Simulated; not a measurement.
# Charge state +1 of Ag_Si in SiC (P6_3mc)

Wanted: the geometry of Ag_Si at charge +1 in SiC (P6_3mc), and the states that it brings. We take a cell of 108 host atoms with 1 Si taken out and 1 Ag put in.

Calculated with an electronic-structure code; plane-wave PAW DFT, r2SCAN; relaxation and single points of a defect supercell at fixed charge in a uniform background.

### Step 1. Set-up

The cell holds 108 atoms: 53 Si, 54 C and 1 Ag. Its edges and angles: a = 9.236 Å, b = 9.236 Å, c = 15.108 Å, α = 90.0°, β = 90.0°, γ = 120.0°. It derives from SiC (space group P6_3mc). Nearest the centre at fractional (0.667, 0.667, 0.500): Ag101 at 0.00 Å, C71 at 1.89 Å, C107 at 1.89 Å, C59 at 1.89 Å, C104 at 1.89 Å, Si77 at 3.08 Å, Si53 at 3.08 Å, Si5 at 3.08 Å. The cell carries charge +1.

Screening for the image-charge correction: ε∞ = (7.09, 7.09, 7.35), ε0 = (10.43, 10.43, 10.95), computed on the host (DFPT, PBEsol, on the r2SCAN cell), and a cell off the functional's own equilibrium shifts the ionic part.

The cell's shortest repeat is 9.2 Å.

Spin is on, and the cell's moment is fixed at 2 μB.

### Step 2. Relaxing the atoms, r2SCAN

Random displacements of about 0.05 Å break the site symmetry at the start, so that the relaxation can reach a distorted minimum if there is one. Forces are taken at one point at (¼, ¼, ¼). The cell holds 1 electron fewer than the neutral one, with a uniform background that keeps it neutral on the whole. The moment is locked at 2 μB to get this spin state; other moments, where tried, are runs of their own.

File qp1_M2.relax/input.yaml:

```yaml
crystal:
  lattice:
    - [9.23599493, 0.0, 0.0]
    - [-4.61799746, 7.99860624, 0.0]
    - [0.0, 0.0, 15.1078644]
  atoms:
    - { symbol: Si, position: [0.11111111, 0.22222222, 0.8329854] }
    - { symbol: Si, position: [0.22222222, 0.11111111, 0.3329854] }
[... 2 atom lines left out ...]
    - { symbol: Si, position: [0.0, 0.0, 0.49972248] }
[... 2 atom lines left out ...]
    - { symbol: C, position: [0.0, 0.0, 0.37436694] }
[... 2 atom lines left out ...]
    - { symbol: C, position: [0.22222222, 0.11111111, 0.54152848] }
[... 2 atom lines left out ...]
    - { symbol: Si, position: [0.22222222, 0.44444444, 0.3329854] }
    - { symbol: Si, position: [0.22222222, 0.44444444, 0.66650102] }
[... 7 atom lines left out ...]
    - { symbol: C, position: [0.22222222, 0.44444444, 0.54152848] }
[... 5 atom lines left out ...]
    - { symbol: Si, position: [0.0, 0.66666667, 0.49972248] }
[... 2 atom lines left out ...]
    - { symbol: C, position: [0.0, 0.66666667, 0.37436694] }
    - { symbol: C, position: [0.11111111, 0.88888889, 0.70799668] }
[... 1 atom line left out ...]
    - { symbol: C, position: [0.22222222, 0.77777778, 0.54152848] }
[... 5 atom lines left out ...]
    - { symbol: Si, position: [0.33333333, 0.0, 0.49972248] }
[... 3 atom lines left out ...]
    - { symbol: C, position: [0.44444444, 0.22222222, 0.70799668] }
[... 1 atom line left out ...]
    - { symbol: C, position: [0.55555556, 0.11111111, 0.54152848] }
[... 2 atom lines left out ...]
    - { symbol: Si, position: [0.55555556, 0.44444444, 0.3329854] }
    - { symbol: Si, position: [0.55555556, 0.44444444, 0.66650102] }
[... 1 atom line left out ...]
    - { symbol: Si, position: [0.33333333, 0.33333333, 0.49972248] }
[... 2 atom lines left out ...]
    - { symbol: C, position: [0.33333333, 0.33333333, 0.37436694] }
    - { symbol: C, position: [0.44444444, 0.55555556, 0.70799668] }
    - { symbol: C, position: [0.55555556, 0.44444444, 0.20799668] }
    - { symbol: C, position: [0.55555556, 0.44444444, 0.54152848] }
[... 2 atom lines left out ...]
    - { symbol: Si, position: [0.55555556, 0.77777778, 0.3329854] }
    - { symbol: Si, position: [0.55555556, 0.77777778, 0.66650102] }
[... 1 atom line left out ...]
    - { symbol: Si, position: [0.33333333, 0.66666667, 0.49972248] }
[... 2 atom lines left out ...]
    - { symbol: C, position: [0.33333333, 0.66666667, 0.37436694] }
    - { symbol: C, position: [0.44444444, 0.88888889, 0.70799668] }
    - { symbol: C, position: [0.55555556, 0.77777778, 0.20799668] }
    - { symbol: C, position: [0.55555556, 0.77777778, 0.54152848] }
[... 2 atom lines left out ...]
    - { symbol: Si, position: [0.88888889, 0.11111111, 0.3329854] }
    - { symbol: Si, position: [0.88888889, 0.11111111, 0.66650102] }
[... 1 atom line left out ...]
    - { symbol: Si, position: [0.66666667, 0.0, 0.49972248] }
[... 2 atom lines left out ...]
    - { symbol: C, position: [0.66666667, 0.0, 0.37436694] }
[... 2 atom lines left out ...]
    - { symbol: C, position: [0.88888889, 0.11111111, 0.54152848] }
[... 2 atom lines left out ...]
    - { symbol: Si, position: [0.88888889, 0.44444444, 0.3329854] }
    - { symbol: Si, position: [0.88888889, 0.44444444, 0.66650102] }
[... 1 atom line left out ...]
    - { symbol: Si, position: [0.66666667, 0.33333333, 0.49972248] }
[... 2 atom lines left out ...]
    - { symbol: C, position: [0.66666667, 0.33333333, 0.37436694] }
    - { symbol: C, position: [0.77777778, 0.55555556, 0.70799668] }
[... 1 atom line left out ...]
    - { symbol: C, position: [0.88888889, 0.44444444, 0.54152848] }
[... 2 atom lines left out ...]
    - { symbol: Si, position: [0.88888889, 0.77777778, 0.3329854] }
    - { symbol: Si, position: [0.88888889, 0.77777778, 0.66650102] }
[... 1 atom line left out ...]
    - { symbol: Ag, position: [0.66666667, 0.66666667, 0.49972248] }
[... 2 atom lines left out ...]
    - { symbol: C, position: [0.66666667, 0.66666667, 0.37436694] }
    - { symbol: C, position: [0.77777778, 0.88888889, 0.70799668] }
    - { symbol: C, position: [0.88888889, 0.77777778, 0.20799668] }
    - { symbol: C, position: [0.88888889, 0.77777778, 0.54152848] }
    - { symbol: C, position: [0.77777778, 0.88888889, 0.04152848] }
  host:
    repeats: [3, 3, 1]
    atoms:
      - { symbol: Si, position: [0.33333333, 0.66666667, 0.8329854] }
      - { symbol: Si, position: [0.66666667, 0.33333333, 0.3329854] }
      # ... 10 more atoms of the perfect host
total_charge: 1
basis:
  ecutwfc: 500
  xc_grid: 2
hamiltonian:
  xc: r2scan
  pseudopotentials: { kind: paw, paw: { folder: soft_1 } }
kpoints:
  mp_grid: { grid: [1, 1, 1], shift: [0.25, 0.25, 0.25] }
magnetization:
  spin_polarized: true
  initial_magnetization: 2
  spin_locking: { lock_magnetization: hard }
scf:
  occupations: { method: fixed }
  max_iter: 80
output:
  forces: true
  charged_corrections:
    epsilon: [7.09, 7.09, 7.35]
    static_epsilon: [10.43, 10.43, 10.95]
    defect_position: [0.666667, 0.666667, 0.499722]
relax:
  f_tol: 0.02
  max_steps: 80
  random_displacement: { amplitude: 0.05, seed: 9256 }
checkpoint:
  write: "../qp1_M2.relax.run"
  compress: false
  write_wavefunctions: true
  write_every: 100000
```

The run is started by

```
$ dft run input.yaml --threads 8 --pin off --max-ram 15073MiB --backend cpu --events-out ev --progress --plain --runs-dir out
```

Numbers of over 12 decimals in the logs are rounded to 6 here.

Log:

```text
[... repeated set-up lines and file paths are left out, and long positions are rounded to six places ...]
Warning: This run holds its total moment fixed (magnetization.spin_locking.lock_magnetization: hard) and mixes its density by anderson or broyden (scf.mixing.algorithm, typed or taken by auto). [...]
Engine: dft, aarch64-unknown-linux-gnu
Pseudopotentials: kind: paw
Pseudopotential: Si, paw, valence charge 4, recommended cutoff 500 eV (meta_gga), soft_1/Si.paw
Pseudopotential: C, paw, valence charge 4, recommended cutoff 500 eV (meta_gga), soft_1/C.paw
Pseudopotential: Ag, paw, valence charge 19, recommended cutoff 500 eV (meta_gga), soft_1/Ag.paw
Functional definition: r2SCAN
  parameter k0 = 0.174
  parameter k1 = 0.065
  parameter a1 = 4.9479
  exchange = r2scan_x(k0 = k0, k1 = k1, a1 = a1)
  correlation = r2scan_c
Crystal: 108 atoms, lattice volume = 1116.095 Å³
Basis set: ecut = 500 eV, 28399 PW (Γ), exchange–correlation on 144×144×240 points (8 copies of the dense FFT grid, shifted against one another)
Bands: 332, of which v1, the nominal top of the filled ones, is band 223 counted from 1 (222 counted from 0)
Symmetry: 1 space group operations
k-points: 1
Non-local potential: Si, projectors of the file, l = 0: 2, l = 1: 2, l = 2: 1
Non-local potential: C, projectors of the file, l = 0: 2, l = 1: 2, l = 2: 1
Non-local potential: Ag, projectors of the file, l = 0: 3, l = 1: 2, l = 2: 2, l = 3: 1
PAW form: soft (Blöchl's): semilocal exchange-correlation on the pseudo side does not see the compensation charge
PAW frozen core: Si, regenerated for the run's functional (the file was generated under x = pbe(κ = 0.804, μ = 0.219515), c = pbe(β = 0.066725))
PAW frozen core: C, regenerated for the run's functional (the file was generated under x = pbe(κ = 0.804, μ = 0.219515), c = pbe(β = 0.066725))
PAW frozen core: Ag, regenerated for the run's functional (the file was generated under x = pbe(κ = 0.804, μ = 0.219515), c = pbe(β = 0.066725))
PAW one-centre angular grid: Si, 302 points (default); XC on 160 Gauss nodes
PAW one-centre angular grid: C, 302 points (default); XC on 219 of its mesh's 2255 points in the sphere
PAW one-centre angular grid: Ag, 590 points (default); XC on 160 Gauss nodes
Initial density: superposition of atomic densities (chi_scale 0.1, normalization cell)
Starting moments: Σ|m| = 2 μB on 108 of 108 sites
Initial wavefunctions: pseudopotential atomic-orbital guess
Functional: x = r2scan, c = r2scan; τ floored in thin density (d = 2e-4 eV/Å³)
SCF iter   1: F=—  HF=-55177.129981 eV  |F-HF|=—  |Δ(HF+E_count)|=         —  Δρ=7.79e-2 (↑7.39e-2 ↓7.79e-2)  dr2=3.27e2  dr2_τ=7.77e0  dr2_m=5.97e-1  M=2.000 μB ∫|m|=2.021 μB  β_m=1.20  ethr=3.10e-3  ⟨swp⟩=5.0  Hψ=2260  notcnv=0  defer=208
preconditioner: auto → Resta (q_TF=auto, 2.342 Å⁻¹)  ε∞=3.9  [insulator: Δε(μ)=0.168 eV  Ē_g=13.651 eV  n_scr=244 (ndim 8)  ℏωp=23.3 eV  f_vac=0.000  ε∞_Penn≈3.9]
spin=Collinear: Resta preconditioning applied to the charge; magnetization (m = ρ↑ − ρ↓) channel mixes plain (no charge-response kernel on spin).
SCF iter   2: F=—  HF=-55114.801054 eV  |F-HF|=—  |Δ(HF+E_count)|=    6.23e1  Δρ=4.23e-2 (↑4.23e-2 ↓4.20e-2)  dr2=9.31e1  dr2_τ=5.13e-1  dr2_m=2.40e-1  M=2.000 μB ∫|m|=2.087 μB  β_m=1.20  ethr=3.10e-3  ⟨swp⟩=3.0  Hψ=1143  notcnv=0  defer=210  κ⁻¹=1.0e0(r=1)
SCF iter   3: F=—  HF=-55098.295979 eV  |F-HF|=—  |Δ(HF+E_count)|=    1.65e1  Δρ=1.95e-2 (↑1.95e-2 ↓1.91e-2)  dr2=1.46e1  dr2_τ=6.26e-2  dr2_m=8.29e-2  M=2.000 μB ∫|m|=2.220 μB  β_m=1.20  ethr=3.10e-3  ⟨swp⟩=3.0  Hψ=1140  notcnv=0  defer=212  κ⁻¹=1.2e-1(r=2)
SCF iter   4: F=—  HF=-55098.492103 eV  |F-HF|=—  |Δ(HF+E_count)|=   1.96e-1  Δρ=1.07e-2 (↑1.07e-2 ↓1.06e-2)  dr2=2.96e0  dr2_τ=1.70e-2  dr2_m=8.38e-3  M=2.000 μB ∫|m|=2.250 μB  β_m=1.20  ethr=3.10e-3  ⟨swp⟩=3.0  Hψ=1022  notcnv=0  defer=212  κ⁻¹=7.8e-3(r=3)
SCF iter   5: F=—  HF=-55098.924974 eV  |F-HF|=—  |Δ(HF+E_count)|=   4.33e-1  Δρ=5.30e-3 (↑5.24e-3 ↓5.30e-3)  dr2=7.24e-1  dr2_τ=4.47e-3  dr2_m=3.87e-3  M=2.000 μB ∫|m|=2.192 μB  β_m=1.20  ethr=6.63e-4  ⟨swp⟩=2.0  Hψ=464  notcnv=0  defer=214  κ⁻¹=2.6e-3(r=4)
SCF iter   6: F=—  HF=-55099.044562 eV  |F-HF|=—  |Δ(HF+E_count)|=   1.20e-1  Δρ=1.12e-3 (↑1.02e-3 ↓1.12e-3)  dr2=3.99e-2  dr2_τ=4.12e-4  dr2_m=1.90e-3  M=2.000 μB ∫|m|=2.176 μB  β_m=1.20  ethr=1.62e-4  ⟨swp⟩=3.0  Hψ=902  notcnv=0  defer=214  κ⁻¹=3.1e-4(r=5)
SCF iter   7: F=—  HF=-55099.053184 eV  |F-HF|=—  |Δ(HF+E_count)|=   8.62e-3  Δρ=5.92e-4 (↑5.92e-4 ↓5.92e-4)  dr2=1.04e-2  dr2_τ=7.90e-5  dr2_m=8.69e-5  M=2.000 μB ∫|m|=2.187 μB  β_m=1.20  ethr=8.94e-6  ⟨swp⟩=3.0  Hψ=798  notcnv=0  defer=214  κ⁻¹=6.7e-5(r=6)
SCF iter   8: F=—  HF=-55099.055641 eV  |F-HF|=—  |Δ(HF+E_count)|=   2.46e-3  Δρ=3.60e-4 (↑3.60e-4 ↓3.59e-4)  dr2=3.02e-3  dr2_τ=2.63e-5  dr2_m=8.38e-6  M=2.000 μB ∫|m|=2.192 μB  β_m=1.20  ethr=2.34e-6  ⟨swp⟩=2.5  Hψ=840  notcnv=0  defer=214  κ⁻¹=4.8e-6(r=7)
SCF iter   9: F=—  HF=-55099.056372 eV  |F-HF|=—  |Δ(HF+E_count)|=   7.32e-4  Δρ=1.11e-4 (↑1.11e-4 ↓1.07e-4)  dr2=3.66e-4  dr2_τ=2.78e-6  dr2_m=2.39e-6  M=2.000 μB ∫|m|=2.189 μB  β_m=1.20  ethr=6.76e-7  ⟨swp⟩=2.0  Hψ=1113  notcnv=0  defer=214  κ⁻¹=1.3e-6(r=8)
SCF iter  10: F=—  HF=-55099.056535 eV  |F-HF|=—  |Δ(HF+E_count)|=   1.63e-4  Δρ=3.38e-5 (↑3.38e-5 ↓3.10e-5)  dr2=3.90e-5  dr2_τ=3.13e-7  dr2_m=9.95e-7  M=2.000 μB ∫|m|=2.189 μB  β_m=1.20  ethr=8.20e-8  ⟨swp⟩=2.0  Hψ=866  notcnv=0  defer=214  κ⁻¹=9.2e-7(r=8)
SCF iter  11: F=—  HF=-55099.056537 eV  |F-HF|=—  |Δ(HF+E_count)|=   1.89e-6  Δρ=1.98e-5 (↑1.98e-5 ↓1.82e-5)  dr2=1.16e-5  dr2_τ=8.99e-8  dr2_m=1.74e-7  M=2.000 μB ∫|m|=2.189 μB  β_m=1.20  ethr=2.24e-9  ⟨swp⟩=4.0  Hψ=1892  notcnv=0  κ⁻¹=5.8e-7(r=8)
SCF iter  12: F=-55099.056537 eV  HF=-55099.056536 eV  |F-HF|=6.12e-7  |Δ(HF+E_count)|=   1.30e-6  Δρ=1.02e-5 (↑1.02e-5 ↓1.00e-5)  dr2=2.83e-6  dr2_τ=2.17e-8  dr2_m=3.08e-8  M=2.000 μB ∫|m|=2.189 μB  ethr=2.24e-9  ⟨swp⟩=3.5  Hψ=1564  notcnv=0
SCF 1 converged in 12 iterations: F = -55099.056537 eV  dr2 = 2.83e-6
  greatest PAW one-centre occupation: 1.005 electrons in one spin orbital (limit 2), on the Ag atom at site 100 (counted from 0), in its partial waves of l = 0
relax step   1: F+E_penalty+E_count = -55099.05653668 eV  Δ(F+E_penalty+E_count) = +0.000e0 eV  max|allowed force component| = 4.121e0 eV/Å  Δτ_max = 0.0000 Å  (12 SCF iters, dr2 threshold 1.00e-5 eV, accepted)
[... the SCF cycles and remarks between the steps are left out from here to the last step ...]
[...]
SCF iter   3: F=—  HF=-55103.815129 eV  |F-HF|=—  |Δ(HF+E_count)|=   1.07e-4  Δρ=5.00e-5 (↑5.00e-5 ↓4.94e-5)  dr2=9.80e-5  dr2_τ=4.86e-7  dr2_m=2.72e-7  M=2.000 μB ∫|m|=2.279 μB  β_m=1.20  ethr=9.29e-8  ⟨swp⟩=2.0  Hψ=705  notcnv=0  defer=210  κ⁻¹=2.4e-1(r=2)
SCF iter   4: F=—  HF=-55103.814691 eV  |F-HF|=—  |Δ(HF+E_count)|=   4.39e-4  Δρ=1.82e-5 (↑1.78e-5 ↓1.82e-5)  dr2=1.38e-5  dr2_τ=6.56e-8  dr2_m=1.36e-7  M=2.000 μB ∫|m|=2.279 μB  β_m=1.20  ethr=2.20e-8  ⟨swp⟩=2.0  Hψ=740  notcnv=0  defer=204  κ⁻¹=1.3e-2(r=3)
SCF iter   5: F=—  HF=-55103.814692 eV  |F-HF|=—  |Δ(HF+E_count)|=   1.43e-6  Δρ=8.35e-6 (↑8.35e-6 ↓8.35e-6)  dr2=2.35e-6  dr2_τ=1.09e-8  dr2_m=1.82e-8  M=2.000 μB ∫|m|=2.279 μB  β_m=1.20  ethr=3.09e-9  ⟨swp⟩=2.0  Hψ=797  notcnv=0  defer=204  κ⁻¹=2.8e-3(r=4)
SCF iter   6: F=—  HF=-55103.814693 eV  |F-HF|=—  |Δ(HF+E_count)|=   4.81e-7  Δρ=4.35e-6 (↑4.35e-6 ↓4.24e-6)  dr2=5.05e-7  dr2_τ=3.39e-9  dr2_m=8.20e-9  M=2.000 μB ∫|m|=2.279 μB  β_m=1.20  ethr=5.28e-10  ⟨swp⟩=2.0  Hψ=760  notcnv=0  defer=204  κ⁻¹=5.9e-4(r=5)
SCF iter   7: F=—  HF=-55103.814693 eV  |F-HF|=—  |Δ(HF+E_count)|=   1.53e-7  Δρ=2.02e-6 (↑2.02e-6 ↓1.99e-6)  dr2=1.20e-7  dr2_τ=7.97e-10  dr2_m=1.21e-9  M=2.000 μB ∫|m|=2.279 μB  β_m=1.20  ethr=1.13e-10  ⟨swp⟩=2.0  Hψ=777  notcnv=0  defer=204  κ⁻¹=1.4e-4(r=6)
SCF iter   8: F=-55103.814693 eV  HF=-55103.814693 eV  |F-HF|=4.82e-9  |Δ(HF+E_count)|=   4.45e-8  Δρ=6.81e-7 (↑6.81e-7 ↓6.42e-7)  dr2=1.56e-8  dr2_τ=1.27e-10  dr2_m=2.80e-10  M=2.000 μB ∫|m|=2.279 μB  ethr=2.24e-11  ⟨swp⟩=3.0  Hψ=1531  notcnv=0
SCF 5 converged in 8 iterations: F = -55103.814693 eV  dr2 = 1.56e-8
relax step   5: F+E_penalty+E_count = -55103.81469282 eV  Δ(F+E_penalty+E_count) = -8.423e-4 eV  max|allowed force component| = 1.159e-2 eV/Å  Δτ_max = 0.0045 Å  (8 SCF iters, accepted)
NSCF: frozen V_eff on 1 k-points
the band table was solved once a step of the walk had ended and its energy, with any forces and stress, was formed, with the checks that follow a solve (3491 applications of the Hamiltonian). They found nothing against the state; [...]
iter 1 solved again at ethr=3.49e-12 eV; its pass at ethr=3.10e-3 eV (dr2=1.56e-8 eV) is discarded
SCF iter   1: F=—  HF=-55103.814693 eV  |F-HF|=—  |Δ(HF+E_count)|=         —  Δρ=6.81e-7 (↑6.81e-7 ↓6.42e-7)  dr2=1.56e-8  dr2_τ=1.28e-10  dr2_m=2.81e-10  M=2.000 μB ∫|m|=2.279 μB  β_m=1.20  ethr=3.49e-12  ⟨swp⟩=1.0  Hψ=1844  notcnv=0
SCF iter   2: F=-55103.814693 eV  HF=-55103.814693 eV  |F-HF|=4.08e-9  |Δ(HF+E_count)|=   3.80e-9  Δρ=4.84e-7 (↑4.84e-7 ↓4.79e-7)  dr2=7.70e-9  dr2_τ=5.07e-11  dr2_m=3.64e-11  M=2.000 μB ∫|m|=2.279 μB  ethr=3.49e-12  ⟨swp⟩=2.0  Hψ=1118  notcnv=0
SCF 6 converged in 2 iterations: F = -55103.814693 eV  dr2 = 7.70e-9
NSCF: frozen V_eff on 1 k-points
the band table was solved once a step of the walk had ended and its energy, with any forces and stress, was formed, with the checks that follow a solve (2139 applications of the Hamiltonian). They found nothing against the state; [...]
SCF converged after 2 iterations
Stability not checked: this state was not tested for a lower state beside it, because the mixer in use, unlike msr1, does not test its closes by its own steps (another_mixer; see scf.mixing.algorithm and scf.lower_state_search)
Magnetization: 2.0000 μB (224.0000 up, 222.0000 down)
Absolute magnetization: 2.2907 μB (∫|ρ↑−ρ↓|, with the PAW one-centre terms)
Spin contamination: 0.0359 ħ² per cell (⟨S²⟩ above its minimum at these occupations)
Per-site moments (μB) at R_I (Å): [(5.177477953008036e-5, 0.775377), (-0.000296794, 0.776234), (-0.000845327, 0.775650), [... 105 left out ...]
Free energy (F): -55103.814693 eV
Harris-Foulkes:  -55103.814693 eV  (|F-HF|=4.08e-9)
Internal energy: -55103.814693 eV  (E = F + TS)
E sigma→0 (E₀):  -55103.814693 eV
Fermi energy:    9.607784 (↑ 9.607784, ↓ 9.199895) eV
--- Per-component energies (eV) ---
  E_band       = 992.565472
  E_kinetic    = 7620.739293
  E_local      = -9276.010637  (includes V_loc(G=0)·N_el)
  E_nonlocal   = 2392.470103
  E_hartree    = 3742.580385
  E_xc         = -5566.385665
  E_vxc        = -6519.408458  (∫ρ·V_xc dr)
  E_paw        = -36930.996885  (= ΣΔE_a)
  E_vpaw       = -1019.789346  (= ΣTr[D̂ρ^β])
  E_aug_tail   = 0.000936  (compensation charges beyond the density's cutoff)
  E_vtau       = 309.402799  (kinetic-family band-sum trace: ∫τ·v_τ [+ j·A + Jᵃ·Aᵃ] dr)
  E_ewald      = -17080.314174
  E_core_change = -5.898050  (= ΣΔE_core)
  E_smearing   = -0.000000  (= −TS)
  E_closure    = 0.000000  (closes the sum)
  E_deformation_potential = 18.198470  (in the stress; not in F)
  Σ components = -55103.814693   (vs F -55103.814693, Δ=0.00e0)
--- Forces (eV/Å), atoms counted from 1 ---
  atom   1  Si     0.00162139    -0.00170299    -0.00022871
  atom   2  Si     0.00321842     0.00254814    -0.00226412
  [... 2 atoms left out ...]
  atom   5  Si     0.00287626     0.00338439     0.00103439
  [... 23 atoms left out ...]
  atom  29  Si    -0.00211891    -0.00172251    -0.00173205
  [... 23 atoms left out ...]
  atom  53  Si    -0.00095547    -0.00077667    -0.00081019
  [... 5 atoms left out ...]
  atom  59  C      0.00577843    -0.00195182    -0.00916718
  [... 5 atoms left out ...]
  atom  65  Si     0.00242656    -0.00350179    -0.00084678
  [... 5 atoms left out ...]
  atom  71  C     -0.00605512     0.00385026     0.01073697
  [... 5 atoms left out ...]
  atom  77  Si     0.00418830    -0.00172706    -0.00379402
  [... 23 atoms left out ...]
  atom 101  Ag    -0.00361961     0.00817048    -0.00412759
  [... 2 atoms left out ...]
  atom 104  C      0.00989957    -0.01158261    -0.00421186
  [... 2 atoms left out ...]
  atom 107  C     -0.00124690    -0.00612764    -0.00931566
  [... 1 atom left out ...]
  max |Σ_I F_I| component: 4.69e-2 eV/Å
--- Charged-cell corrections in eV (Makov–Payne, q = +1.000 e, ε = [10.430, 10.430, 10.950]) ---
  F (periodic)     = -55103.814693  (uncorrected; the corrections below are reported, never added to it)
  E_corr1          = +0.166523  (monopole, q²α_M/2ε̄L, of the cell on which ε is isotropic)
  F Makov-Payne    = -55103.648170  (F + E_corr1; no measured alignment; for a localised charge, not one spread in a band: unchecked)
  no potential alignment in this run, which stands beside a crystal: run the host's input off dft write-host-input, and read the two finished runs by dft place-levels (neither reads a slab, a wire or a sheet, whose cell leaves a vacuum)
--- Band table (eV) ---
  k-point 0 ↑: bands = ["-85.7365", "-48.3772", "-48.2885", "-48.2796", [... 324 left out ...] "18.2979", "18.3484", "18.3564", "18.3854"]
  k-point 0 ↓: bands = ["-85.4928", "-48.2183", "-48.0118", "-47.9990", [... 324 left out ...] "18.3111", "18.3637", "18.3698", "18.4014"]
--- Relaxed structure (5 steps of the walk, 5 accepted, 0 SCFs on fresh bases) ---
  F+E_penalty+E_count = -55103.81469282 eV   max|allowed force component| = 1.159e-2 eV/Å
  atoms:
    - { symbol: Si, position: [0.112422, 0.221980, 0.833333] }
    - { symbol: Si, position: [0.222798, 0.112042, 0.332370] }
    [... 2 atoms left out ...]
    - { symbol: Si, position: [0.003826, 0.003546, 0.499521] }
    [... 23 atoms left out ...]
    - { symbol: Si, position: [0.001265, 0.665091, 0.498830] }
    [... 23 atoms left out ...]
    - { symbol: Si, position: [0.331093, 0.330687, 0.499601] }
    [... 5 atoms left out ...]
    - { symbol: C, position: [0.541892, 0.417955, 0.548239] }
    [... 5 atoms left out ...]
    - { symbol: Si, position: [0.329593, 0.663896, 0.498006] }
    [... 5 atoms left out ...]
    - { symbol: C, position: [0.543513, 0.790987, 0.546813] }
    [... 5 atoms left out ...]
    - { symbol: Si, position: [0.670558, 0.004938, 0.498040] }
    [... 23 atoms left out ...]
    - { symbol: Ag, position: [0.667420, 0.666751, 0.498971] }
    [... 2 atoms left out ...]
    - { symbol: C, position: [0.666053, 0.669148, 0.358459] }
    [... 2 atoms left out ...]
    - { symbol: C, position: [0.916438, 0.792651, 0.548106] }
    [... 1 atom left out ...]
```

It took 3.2 min on 8 threads of Arm Neoverse V2, shared host; peak memory 5.5 GiB.

(Part 1 of 2 ends here.)

[Logs are printed without paths, hosts, clocks, repeated set-up lines and the standing remarks that a program may print on its own settings, such as how far it seeks lower states.]

[Hosts, paths, dates, database ids (printed as entryN), source tags and the programs' standing remarks are cut or masked in the printed files.]

[A defect's name tells the site on which it was built; relaxed atoms can leave that site.]

[For some hosts the program warned that the k-mesh of the response run may be too coarse for force constants and the static dielectric constant; such warnings are not shown here.]
